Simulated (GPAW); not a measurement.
# A GW run on BaS (Fm-3m) in GPAW, with inputs changed

A base run on BaS (Fm-3m), then changed inputs.

Main program and level: GPAW 26.7.0; PBE and many-body steps on it, plane waves.

### 1. Set-up

The structure is cubic, space group Fm-3m (No. 225). Conventional cell: a = 6.387 Å, b = 6.387 Å, c = 6.387 Å, α = 90.00°, β = 90.00°, γ = 90.00°. Ba has 6 S at 3.19 Å nearest. S has 6 Ba at 3.19 Å nearest. Farther neighbours and most contacts between anions are not listed.

As a file:

```cif
data_structure
_symmetry_space_group_name_H-M 'Fm-3m'
_symmetry_Int_Tables_number 225
_cell_length_a 6.3875
_cell_length_b 6.3875
_cell_length_c 6.3875
_cell_angle_alpha 90.000
_cell_angle_beta 90.000
_cell_angle_gamma 90.000
_cell_volume 260.61
loop_
_atom_site_label
_atom_site_type_symbol
_atom_site_symmetry_multiplicity
_atom_site_Wyckoff_symbol
_atom_site_fract_x
_atom_site_fract_y
_atom_site_fract_z
_atom_site_occupancy
Ba1 Ba 4 a 0.00000 0.00000 0.00000 1
S1 S 4 b 0.50000 0.00000 0.00000 1
```

The cell and positions come from the Crystallography Open Database and are kept as given unless a step says otherwise. Spin-orbit coupling is left out unless a step names it.

### 2. Base

This step: GPAW 26.7.0; G0W0 on PBE, plane waves, PAW.

G0W0 replaces the xc potential by the self-energy, built once from these orbitals. Only a window of levels is corrected, while the sums run over the empty bands that the input names.

Contents of run.py:

```python
import json
import numpy as np
from gpaw.mpi import world
from gpaw.response.g0w0 import G0W0

gw = G0W0('full.gpw',
    filename='gw',
    kpts=[0, 5],
    bands=(6, 10),
    ecut=150,
    nbands=271,
    integrate_gamma='WS',
    mpa={'npoles': 4, 'wrange': [0, 40], 'varpi': 20.0, 'eta0': 0.01, 'eta_rest': 1.0, 'alpha': 1})
gw.calculate()
res = {mode: {k: v for k, v in r.items() if k != 'sigma_eskwn'}
       for mode, r in gw.all_results.items()}

if world.rank == 0:
    with open('result.json', 'w') as f:
        json.dump(res, f, default=lambda x: x.tolist())
```

Launch:

```sh
mpirun -n 4 gpaw python run.py
```

Numbers of over 12 decimals in the logs are rounded to 6 here.

The log of the run:

```text
Using integrator: PointIntegrator
FrequencyGridDescriptor(from 0.000+0.010j to 40.000+20.000j eV, 8 points)
Nonperiodic BCs:  [False False False]
Using integrator: PointIntegrator
FrequencyGridDescriptor(from 0.000+0.010j to 40.000+20.000j eV, 8 points)
Nonperiodic BCs:  [False False False]
  ___  _ _ _
 |   || | | |
 | | || | | |
 |__ ||_____|
 |___|

BZ k-points: Symmetries present (total): 48

  [... matrices ...]
64 k-points: 4 x 4 x 4 Monkhorst-Pack grid + [1/8,1/8,1/8]
8 k-points in the irreducible part of the Brillouin zone
       k-points in crystal coordinates                weights
   0:     0.00000000    0.00000000    0.00000000          1/64
   1:     0.25000000    0.25000000    0.00000000          6/64
   2:     0.25000000    0.25000000    0.25000000          8/64
   3:     0.50000000    0.25000000   -0.25000000          6/64
   4:     0.50000000    0.25000000    0.25000000         12/64
   5:     0.50000000    0.50000000    0.00000000          3/64
   6:     0.50000000    0.50000000    0.25000000         24/64
   7:     0.50000000    0.50000000    0.50000000          4/64

Distributing spins, k-points and bands (1 x 2 x 4) over 4 processes
Number of blocks: 1

Quasi particle states:
k-points (IBZ indices): [0, 5]
Band range: (6, 10)
  [... matrices ...]
Computational parameters:
Plane wave cut-off: 150 eV
Number of bands: 271
Coulomb cutoff: None
Broadening: 0.1 eV

fxc modes: GW
Kernel: RPA
Using multipole approximation:
  Number of poles: 4
  Energy range: Re(E[-1]) = 1.470 Hartree
  Imaginary range: Im(E[-1]) = 0.735 Hartree
  Imaginary shift: Im(E[1]) = 0.037 Hartree
  Imaginary Origin shift: Im(E[0])= 0.000 Hartree
Summing all q:

Calculating screened Coulomb potential
No Coulomb truncation
FrequencyGridDescriptor(from 0.000+0.010j to 40.000+20.000j eV, 8 points)
Removing empty qpoint cache files...

Calculating chi0 body with:
    Ground state adapter containing:
    Number of spins: 1
    Number of kpoints: 64
    Number of irreducible kpoints: 8
    Number of completely occupied states: 8
    Number of partially occupied states: 8
    Occupied states memory: 1.6875 M / cpu

    Linear response parametrization:
    q_c: [0.0, 0.0, 0.0]
    Number of frequency points: 8
    Planewave cutoff: 150.0
    Number of bands: 271
    Number of planewaves: 283
    Broadening (eta): 1e-06
    comm.size: 4
    kncomm.size: 4
    blockcomm.size: 1

    Memory estimate of potentially large arrays:
        chi0_wGG: 9.776489 M / cpu
Integrating chi0 body.

Symmetries of q_c:
    Direct symmetries (Uq -> q): 48
    Indirect symmetries (TUq -> q): 0
In total 48 allowed symmetries.

  [... matrices ...]
8 groups of equivalent kpoints. 87.5% reduction.

Integral kind: response function
Integrating chi0 head and wings.

Symmetries of q_c:
    Direct symmetries (Uq -> q): 48
    Indirect symmetries (TUq -> q): 0
In total 48 allowed symmetries.

  [... matrices ...]
8 groups of equivalent kpoints. 87.5% reduction.

Integral kind: response function wings

Calculating chi0 body with:
    Ground state adapter containing:
    Number of spins: 1
    Number of kpoints: 64
    Number of irreducible kpoints: 8
    Number of completely occupied states: 8
    Number of partially occupied states: 8
    Occupied states memory: 1.6875 M / cpu

    Linear response parametrization:
    q_c: [0.25, 0.25, 0.0]
[... the further q-points ...]

Results:
f:      Occupation numbers
eps:     KS-eigenvalues [eV]
vxc:     KS vxc [eV]
exx:     Exact exchange [eV]
sigma:   Self-energies [eV]
dsigma:  Self-energy derivatives
Z:       Renormalization factors
qp:      QP-energies [eV]

k-point 0 (0): (0.000, 0.000, 0.000)                GW
band       f     eps     vxc     exx   sigma  dsigma       Z      qp
                                                                   GW
   6   1.000   4.862 -14.538 -17.551   1.675  -0.318   0.759   3.847
   7   1.000   4.862 -14.538 -17.551   1.675  -0.318   0.759   3.847
   8   0.000   8.483  -9.616  -5.634  -3.707  -0.230   0.813   8.707
   9   0.000   8.753  -9.953  -5.440  -3.858  -0.240   0.806   9.280

k-point 1 (5): (0.500, 0.500, 0.000)                GW
band       f     eps     vxc     exx   sigma  dsigma       Z      qp
                                                                   GW
   6   1.000   4.732 -14.595 -17.680   1.725  -0.317   0.759   3.699
   7   1.000   4.732 -14.595 -17.680   1.725  -0.317   0.759   3.699
   8   0.000   6.994  -8.659  -4.825  -3.458  -0.226   0.815   7.300
   9   0.000  10.812 -12.593  -7.512  -4.047  -0.250   0.800  11.639
```

Elapsed: 5.4 min, on 4 MPI ranks of Intel Xeon Platinum 8375C at 2.90GHz (Ice Lake), shared host; peak memory 1.8 GiB; 21 min of CPU time.

Numbers from this step:

| Property | Result |
| --- | --- |
| G0W0 gap on the points computed | 3.453 eV |
| least direct G0W0 gap on the computed points | 3.601 eV |
| Z at the valence top | 0.7585 |
| Z at the conduction bottom | 0.8154 |
| starting gap on the mesh | 2.132 eV |
| k of the valence top | 0, 0, 0 |
| k of the conduction bottom | 0.5, 0.5, 0 |

The gap on the mesh goes from 2.13 eV to 3.45 eV, a correction of +1.32 eV.

### 3. Number of poles

Edit run.py of step 2 so:

```diff
@@ -12,3 +12,3 @@
     integrate_gamma='WS',
-    mpa={'npoles': 4, 'wrange': [0, 40], 'varpi': 20.0, 'eta0': 0.01, 'eta_rest': 1.0, 'alpha': 1})
+    mpa={'npoles': 2, 'wrange': [0, 60], 'varpi': 20.0, 'eta0': 0.01, 'eta_rest': 1.0, 'alpha': 1})
 gw.calculate()
```

Launch:

```sh
mpirun -n 4 gpaw python run.py
```

The log of the run:

```text
Using integrator: PointIntegrator
FrequencyGridDescriptor(from 0.000+0.010j to 60.000+20.000j eV, 4 points)
Nonperiodic BCs:  [False False False]
Using integrator: PointIntegrator
FrequencyGridDescriptor(from 0.000+0.010j to 60.000+20.000j eV, 4 points)
Nonperiodic BCs:  [False False False]
  ___  _ _ _
 |   || | | |
 | | || | | |
 |__ ||_____|
 |___|

BZ k-points: Symmetries present (total): 48

  [... matrices ...]
64 k-points: 4 x 4 x 4 Monkhorst-Pack grid + [1/8,1/8,1/8]
8 k-points in the irreducible part of the Brillouin zone
       k-points in crystal coordinates                weights
   0:     0.00000000    0.00000000    0.00000000          1/64
   1:     0.25000000    0.25000000    0.00000000          6/64
   2:     0.25000000    0.25000000    0.25000000          8/64
[...]
6:     0.50000000    0.50000000    0.25000000         24/64
   7:     0.50000000    0.50000000    0.50000000          4/64

Distributing spins, k-points and bands (1 x 2 x 4) over 4 processes
Number of blocks: 1

Quasi particle states:
k-points (IBZ indices): [0, 5]
Band range: (6, 10)
  [... matrices ...]
Computational parameters:
Plane wave cut-off: 150 eV
Number of bands: 271
Coulomb cutoff: None
Broadening: 0.1 eV

fxc modes: GW
Kernel: RPA
Using multipole approximation:
  Number of poles: 2
  Energy range: Re(E[-1]) = 2.205 Hartree
  Imaginary range: Im(E[-1]) = 0.735 Hartree
  Imaginary shift: Im(E[1]) = 0.037 Hartree
  Imaginary Origin shift: Im(E[0])= 0.000 Hartree
Summing all q:

Calculating screened Coulomb potential
No Coulomb truncation
FrequencyGridDescriptor(from 0.000+0.010j to 60.000+20.000j eV, 4 points)
Removing empty qpoint cache files...

Calculating chi0 body with:
    Ground state adapter containing:
    Number of spins: 1
[...]
Number of frequency points: 4
    Planewave cutoff: 150.0
    Number of bands: 271
    Number of planewaves: 283
    Broadening (eta): 1e-06
    comm.size: 4
    kncomm.size: 4
    blockcomm.size: 1

    Memory estimate of potentially large arrays:
        chi0_wGG: 4.888245 M / cpu
Integrating chi0 body.

Symmetries of q_c:
    Direct symmetries (Uq -> q): 48
    Indirect symmetries (TUq -> q): 0
In total 48 allowed symmetries.

  [... matrices ...]
8 groups of equivalent kpoints. 87.5% reduction.

Integral kind: response function
Integrating chi0 head and wings.

Symmetries of q_c:
    Direct symmetries (Uq -> q): 48
    Indirect symmetries (TUq -> q): 0
In total 48 allowed symmetries.

  [... matrices ...]
8 groups of equivalent kpoints. 87.5% reduction.

Integral kind: response function wings

Calculating chi0 body with:
    Ground state adapter containing:
    Number of spins: 1
    Number of kpoints: 64
    Number of irreducible kpoints: 8
    Number of completely occupied states: 8
    Number of partially occupied states: 8
    Occupied states memory: 1.6875 M / cpu

    Linear response parametrization:
[... the further q-points ...]

Results:
f:      Occupation numbers
eps:     KS-eigenvalues [eV]
vxc:     KS vxc [eV]
exx:     Exact exchange [eV]
sigma:   Self-energies [eV]
dsigma:  Self-energy derivatives
Z:       Renormalization factors
qp:      QP-energies [eV]

k-point 0 (0): (0.000, 0.000, 0.000)                GW
band       f     eps     vxc     exx   sigma  dsigma       Z      qp
                                                                   GW
   6   1.000   4.862 -14.538 -17.551   1.648  -0.293   0.773   3.807
   7   1.000   4.862 -14.538 -17.551   1.648  -0.293   0.773   3.807
   8   0.000   8.483  -9.616  -5.634  -3.759  -0.217   0.822   8.667
[...]
k-point 1 (5): (0.500, 0.500, 0.000)                GW
band       f     eps     vxc     exx   sigma  dsigma       Z      qp
                                                                   GW
[...]
8   0.000   6.994  -8.659  -4.825  -3.521  -0.212   0.825   7.252
   9   0.000  10.812 -12.593  -7.512  -4.106  -0.228   0.814  11.605
```

It took 3.6 min on 4 MPI ranks; peak memory 1.5 GiB; 14 min of CPU time.

Numbers from this step:

* G0W0 gap on the points computed: 3.445 eV
* least direct G0W0 gap on the computed points: 3.598 eV
* Z at the valence top: 0.7731
* Z at the conduction bottom: 0.8251
* starting gap on the mesh: 2.132 eV
* k of the valence top: 0, 0, 0
* k of the conduction bottom: 0.5, 0.5, 0

Against G0W0 in GPAW (4×4×4 mesh, 271 bands, screening to 150 eV, multipole), the gap moves by −0.007 eV.

### 4. Side by side

Times are wall times on 4 MPI ranks of Intel Xeon Platinum 8375C at 2.90GHz (Ice Lake), shared host, good to a factor of about two.

| run | mesh | bands | screening cutoff (eV) | DFT gap (eV) | gap on the mesh (eV) | direct (eV) | time |
| --- | --- | --- | --- | --- | --- | --- | --- |
| base | 4×4×4 | 271 | 150 | 2.132 | 3.453 | 3.601 | 5.4 min |
| number of poles | 4×4×4 | 271 | 150 | 2.132 | 3.445 | 3.598 | 3.6 min |

### 5. Summary of results

| Item | Value |
| --- | --- |
| base | 3.453 eV |
| number of poles | 3.445 eV |
| known limits | not at the basis limit; no spin-orbit coupling |

**Reading.** Number of poles: −0.007 eV against base. Bands and cutoff are finite, so the gap is not at the basis limit. The miss can reach some tenths of an eV and take either sign; the mesh is an error of its own. These stock PAW sets were not made for GW. In the G0W0 runs levels were corrected at 2 k points alone, so a gap called «on the mesh» is the least over those, and an edge elsewhere would be missed. The many-body steps are scalar-relativistic: spin-orbit coupling is not in them.

[Paths, hosts, dates, memory and timing lines, banners, echoed tables and standing remarks are left out of the program output.]

[Logs are printed without paths, hosts, clocks, repeated set-up lines and the standing remarks that a program may print on its own settings, such as how far it seeks lower states.]

[Runs of the session that timed out or met a known fault of the program may be left out.]

[Hosts, paths, dates, database ids (printed as entryN), source tags and the programs' standing remarks are cut or masked in the printed files.]
